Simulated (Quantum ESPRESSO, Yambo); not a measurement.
# Quasiparticle gap of ZrS2 (P-3m1) in Yambo, part 3 of 3

Aim: the G0W0 gap of ZrS2 (P-3m1) on PBE, step by step.

Quantum ESPRESSO 7.5 and Yambo 5.3.0; PBE and many-body steps on it, plane waves. Known limits of the many-body steps: not at the basis limit; no spin-orbit coupling.

So far. Step 3 (Bands along the symmetry lines): The gap is 1.023 eV, −0.046 eV from the run before at this level. Step 4 (Empty states on the mesh, 6×6×4 mesh, 309 bands): On this mesh the gap is 1.069 eV.

### 6. Screening and self-energy, 6×6×4 mesh, 133 bands, screening to 136.1 eV

G0W0 replaces the xc potential by the self-energy, built once from these orbitals. Only a window of levels is corrected, while the sums run over the empty bands that the input names.

This step: G0W0 on PBE, plane waves, norm-conserving pseudopotentials.

Input file gw2.in:

```
HF_and_locXC
gw0
dyson
ppa
em1d
rim_cut
RandQpts= 1000000
RandGvec= 1 RL
EXXRLvcs= 58 Ry
VXCRLvcs= 232 Ry
Chimod= "HARTREE"
% BndsRnXp
 1 | 133 |
%
NGsBlkXp= 10 Ry
% LongDrXp
 1 | 1 | 1 |
%
% GbndRnge
 1 | 133 |
%
DysSolver= "n"
ExtendOut
PPAPntXp= 27.21138 eV
% QPkrange
 1 | 1 | 11 | 14 |
 12 | 12 | 11 | 14 |
%
```

Run with:

```sh
> OMP_NUM_THREADS=1 mpirun -n 4 yambo -F gw2.in -J gw2 -C gw2 > gw2.log
```

Log:

```text
 Yambo, version 5.3.0

 [02] CORE Variables Setup
 =========================

  [... cell, symmetries and grids as in the set-up ...]

  [02.05] Energies & Occupations
  ==============================

  [X] === General ===
  [X] Electronic Temperature                        :  0.000000  0.000000 [eV K]
  [X] Bosonic    Temperature                        :  0.000000  0.000000 [eV K]
  [X] Finite Temperature mode                       : no
  [X] El. density                                   :  0.33666E+24 [cm-3]
  [X] Fermi Level                                   :  6.440968 [eV]

  [X] === Gaps and Widths ===
  [X] Conduction Band Min                           :  1.069428 [eV]
  [X] Valence Band Max                              :  0.000000 [eV]
  [X] Filled Bands                                  :  12
  [X] Empty Bands                                   :   13  309
  [X] Direct Gap                                    :  1.627830 [eV]
  [X] Direct Gap localized at k                     :  1
  [X] Indirect Gap                                  :  1.069428 [eV]
  [X] Indirect Gap between kpts                     :   1  12
  [X] Last valence band width                       :  1.702108 [eV]
  [X] 1st conduction band width                     :  1.263477 [eV]

 [03] Transferred momenta grid and indexing
 ==========================================

 IBZ Q-points                                      :  24
 BZ  Q-points                                      :  144

 K/Q-points units:
 rlu = crystal or reduced units; cc = cartesian coordinates; iku = interal k-units

 Q [ 1]         [rlu]:  0.000000  0.000000  0.000000
 Q [ 2]         [rlu]:  0.000000  0.000000  0.250000
 Q [ 3]         [rlu]:  0.000000  0.000000 -0.500000
 Q [ 4]         [rlu]: -0.94945E-18  0.16667       0.0000
 Q [ 5]         [rlu]: -0.94945E-18  0.16667      0.25000
 Q [ 6]         [rlu]: -0.94945E-18  0.16667     -0.50000
 Q [ 7]         [rlu]: -0.18989E-17  0.33333       0.0000
 Q [ 8]         [rlu]: -0.18989E-17  0.33333      0.25000
 Q [ 9]         [rlu]: -0.18989E-17  0.33333     -0.50000
 Q [10]         [rlu]:  0.28483E-17 -0.50000       0.0000
     [... 12 further rows ...]
 Q [23]         [rlu]: -0.18989E-17  0.33333     -0.25000
 Q [24]         [rlu]: -0.166667  0.500000 -0.250000

 [04] Coloumb potential Random Integration (RIM)
 ===============================================

  [04.01] RIM initialization
  ==========================

  * Diagonal components only detected *

  8 x (sBL volume)        :  0.028645 [a.u.]
  sBZ random points       :  1000000
  Points outside the sBZ  :   7980387
  RL volume               :  0.515608 [a.u.]
  Integrated volume       :  0.516875 [a.u.]

  [04.02] RIM integrals
  =====================

  Gamma point sphere radius             :  0.055501 [a.u.]
  Points outside the sphere             :   800066
  [Int_sBZ(q=0) 1/q^2]*(Vol_sBZ)^(-1/3) =:  7.696735
                                 should be <:  7.795600

  Summary of Coulomb integrals for non-metallic bands |Q|[au] RIM/Bare

  Q [1] 0.100000E-4 0.987318 * Q [2] 0.137596 0.989928
  Q [4] 0.173344 1.086767 * Q [5] 0.221317 1.046913
  Q [22] 0.221317 1.047704 * Q [3] 0.275193 1.007135
  Q [13] 0.300241 1.031243 * Q [6] 0.325237 1.014072
  Q [14] 0.330269 1.023796 * Q [7] 0.346689 1.023817
  Q [23] 0.372996 1.019603 * Q [8] 0.372996 1.019297
  Q [15] 0.407279 1.013266 * Q [9] 0.442633 1.012208
  Q [16] 0.458626 1.014626 * Q [24] 0.478822 1.013115
  Q [17] 0.478822 1.012910 * Q [10] 0.520033 1.012294
  Q [18] 0.534854 1.009849 * Q [11] 0.537929 1.011170
  Q [12] 0.588359 1.009100 * Q [19] 0.600483 1.009522
  Q [20] 0.616046 1.008866 * Q [21] 0.660538 1.007649

 [WARNING] [Xp] User bands 1-133 break level degeneracy

 [05] Dipoles
 ============

  [05.01] Setup: observables and procedures
  =========================================

  [WARNING] [x,Vnl] slows the Dipoles computation. To neglect it rename the ns.kb_pp file

 [06] Dynamic Dielectric Matrix (PPA)
 ====================================

 [WR./gw2//ndb.pp]---------------------------------------------------------------
  Brillouin Zone Q/K grids (IBZ/BZ)                :   24  144   24  144
  RL vectors                                       :   4559 [WF]
  Coulomb cutoff potential                         : none
  Electronic Temperature                           :  0.000000 [K]
  Bosonic    Temperature                           :  0.000000 [K]
  PPA    diel. fun.  energies                      : Perdew, Burke & Ernzerhof(X)+Perdew, Burke & Ernzerhof(C)
  wavefunctions                                    : Perdew, Burke & Ernzerhof(X)+Perdew, Burke & Ernzerhof(C)
  Global Gauge                                     : length
  X matrix size                                    :  263
  X band range                                     :    1  133
  X e/h energy range                               : -1.000000 -1.000000 [eV]
  X Time ordering                                  : R
  X Hxc Kernel                                     : HARTREE
  X Drude frequency                                :  0.000000  0.000000
  X poles                                          :  100.0000 [o/o]
  RL vectors in the sum                            :   4559
  [r,Vnl] included                                 : yes
  Field direction                                  :  0.577350E-5  0.577350E-5  0.577350E-5
  BZ energy Double Grid                            : no
  BZ energy DbGd points                            : 0
  BZ Q point size factor                           : -1.000000
  X Optical Averaged directions                    : none

 [07] Local Exchange-Correlation + Non-Local Fock
 ================================================

 [VXC] Plane waves :  28651
 [EXS] Plane waves :   3657

 QP @ state[ 1 ] K range:  1  1
 QP @ state[ 1 ] b range:  11  14
 QP @ state[ 2 ] K range:  12  12
 QP @ state[ 2 ] b range:  11  14

 [xc] Functional : Perdew, Burke & Ernzerhof(X)+Perdew, Burke & Ernzerhof(C)
 [xc] LIBXC used to calculate xc functional
  PP Number of Atomic Species                      :  2
  NLCC RL compoments                               :  28651
  PP Number of Atomic Species                      :  2
  NLCC RL compoments                               :  28651

 [xc] E_xc :  -10.44509 [Ha]
      E_xc :  -20.89019 [Ry]

  Local XC kind (lXC) : Perdew, Burke & Ernzerhof(X)+Perdew, Burke & Ernzerhof(C)
  Non-Local XC kind (nlXC) : Hartree-Fock

  Corrections @ K [1] :  [eV]
 <11|nlXC|11> = -15.89455 -0.61223E-17 <11|lXC|11> = -13.58302 -0.47204E-16
 <12|nlXC|12> = -15.71203  0.36290E-17 <12|lXC|12> = -13.26534 -0.18882E-15
 <13|nlXC|13> = -8.614223 -0.19928E-17 <13|lXC|13> = -14.00738  0.37763E-15
 <14|nlXC|14> = -8.614488 -0.33550E-18 <14|lXC|14> = -14.00738  0.000000

  Corrections @ K [12] :  [eV]
 <11|nlXC|11> = -16.12297 -0.12794E-17 <11|lXC|11> = -13.27497  0.14161E-15
 <12|nlXC|12> = -15.89191 -0.60494E-17 <12|lXC|12> = -13.09701  0.37763E-15
 <13|nlXC|13> = -8.304710  0.24199E-17 <13|lXC|13> = -12.90075 -0.94408E-16
 <14|nlXC|14> = -8.705115  0.14086E-18 <14|lXC|14> = -15.29715  0.28323E-15

 [08] Dyson equation: Newton solver
 ==================================

  [08.01] G0W0 (W PPA)
  ====================

  [  GW  ] Bands range     :    1  133
  [GW/PPA] G damping       :  0.100000 [eV]

  QP @ state[ 1 ] K range:  1  1
  QP @ state[ 1 ] b range:  11  14
  QP @ state[ 2 ] K range:  12  12
  QP @ state[ 2 ] b range:  11  14

   Sc/G bands                                       :    1  133
   Sc/G damping                                     :  0.100000 ev
   Sc bands terminator                              : no
   Sx RL components                                 :   3657

   QP @ state[ 1 ] K range                          :  1  1
   QP @ state[ 1 ] b range                          :  11  14
   QP @ state[ 2 ] K range                          :  12  12
   QP @ state[ 2 ] b range                          :  11  14
   GF energies kind                                 : Perdew, Burke & Ernzerhof(X)+Perdew, Burke & Ernzerhof(C)
   GF WF`s kind                                     : Perdew, Burke & Ernzerhof(X)+Perdew, Burke & Ernzerhof(C)
   Xs energies kind                                 : Perdew, Burke & Ernzerhof(X)+Perdew, Burke & Ernzerhof(C)
   Xs WF`s kind                                     : Perdew, Burke & Ernzerhof(X)+Perdew, Burke & Ernzerhof(C)

 [11] Game Over & Game summary
```

This step gave:

| Item | Value |
| --- | --- |
| G0W0 gap on the points computed | 2.129 eV |
| starting gap on the mesh | 1.069 eV |
| k of the valence top | 0, 0, 0 |
| k of the conduction bottom | 0, -0.5, -0.5 |
| least direct G0W0 gap on the computed points | 2.881 eV |
| Z at the valence top | 0.7726 |
| Z at the conduction bottom | 0.7889 |

The gap on the mesh goes from 1.07 eV to 2.13 eV, a correction of +1.06 eV.

Limits: finite bands, cutoff and mesh; no spin-orbit coupling. v1 is the top filled band, c1 the lowest empty one. Levels before and after the correction, in eV, zero at the valence-band top of each column:

```tsv
	conduction bottom	valence top
Kohn-Sham	1.07	0.00
G0W0	2.13	0.00
```

```tsv
	level	energy (eV)
Kohn-Sham	Γ v2	-0.042
Kohn-Sham	Γ v1	0.000
Kohn-Sham	Γ c1-c2	1.628
Kohn-Sham	(0 -0.5 -0.5) v2	-0.928
Kohn-Sham	(0 -0.5 -0.5) v1	-0.748
Kohn-Sham	(0 -0.5 -0.5) c1	1.069
Kohn-Sham	(0 -0.5 -0.5) c2	3.272
G0W0	Γ v2	-0.023
G0W0	Γ v1	0.000
G0W0	Γ c1-c2	2.881
G0W0	(0 -0.5 -0.5) v2	-0.987
G0W0	(0 -0.5 -0.5) v1	-0.796
G0W0	(0 -0.5 -0.5) c1	2.129
G0W0	(0 -0.5 -0.5) c2	4.710
```

### 7. Where the time went

Times are wall times on the hardware named with each run, good to a factor of about two.

```tsv
step	time	memory (GiB)
ground state	9.1 s	0.26
bands along the symmetry lines	8.3 s	0.23
empty states on the mesh	96 s	0.61
```

### 8. Outcome

```
PBE gap                              : 1.02 eV, indirect
G0W0 gap on the mesh                 : 2.13 eV
G0W0 gap over the zone (rigid shift) : 2.08 eV
GW settings                          : 6×6×4 mesh, 133 bands, screening to 136.1 eV, Godby-Needs plasmon pole
known limits                         : not at the basis limit; no spin-orbit coupling
```

**Reading.** G0W0 moves the gap on the mesh from 1.07 eV to 2.13 eV (+1.06 eV), with Z of 0.77 and 0.79 at the edges. The mesh misses the band edges by 0.05 eV in all; a rigid shift gives 2.08 eV for the zone. Only 2 of the mesh's irreducible points were corrected, so a valley elsewhere could overtake. The dearest step here is «screening and self-energy». Against experiment, by G0W0@PBE: the gap of 2.08 eV lies +0.40 eV from the measured 1.68 eV (indirect, quoted 2022). The calculation has static nuclei and no excitons; a measured gap holds zero-point and thermal motion, which mostly lowers it. Bands and cutoff are finite, so the gap is not at the basis limit. The miss can reach some tenths of an eV and take either sign; the mesh is an error of its own. In the G0W0 run levels were corrected at 2 k points alone, so a gap called «on the mesh» is the least over those, and an edge elsewhere would be missed. The many-body steps are scalar-relativistic: spin-orbit coupling is not in them.

[Paths, hosts, dates, memory and timing lines, banners, echoed tables and standing remarks are left out of the program output.]

[Logs are printed without paths, hosts, clocks, repeated set-up lines and the standing remarks that a program may print on its own settings, such as how far it seeks lower states.]

[Runs of the session that timed out or met a known fault of the program may be left out.]

[Hosts, paths, dates, database ids (printed as entryN), source tags and the programs' standing remarks are cut or masked in the printed files.]
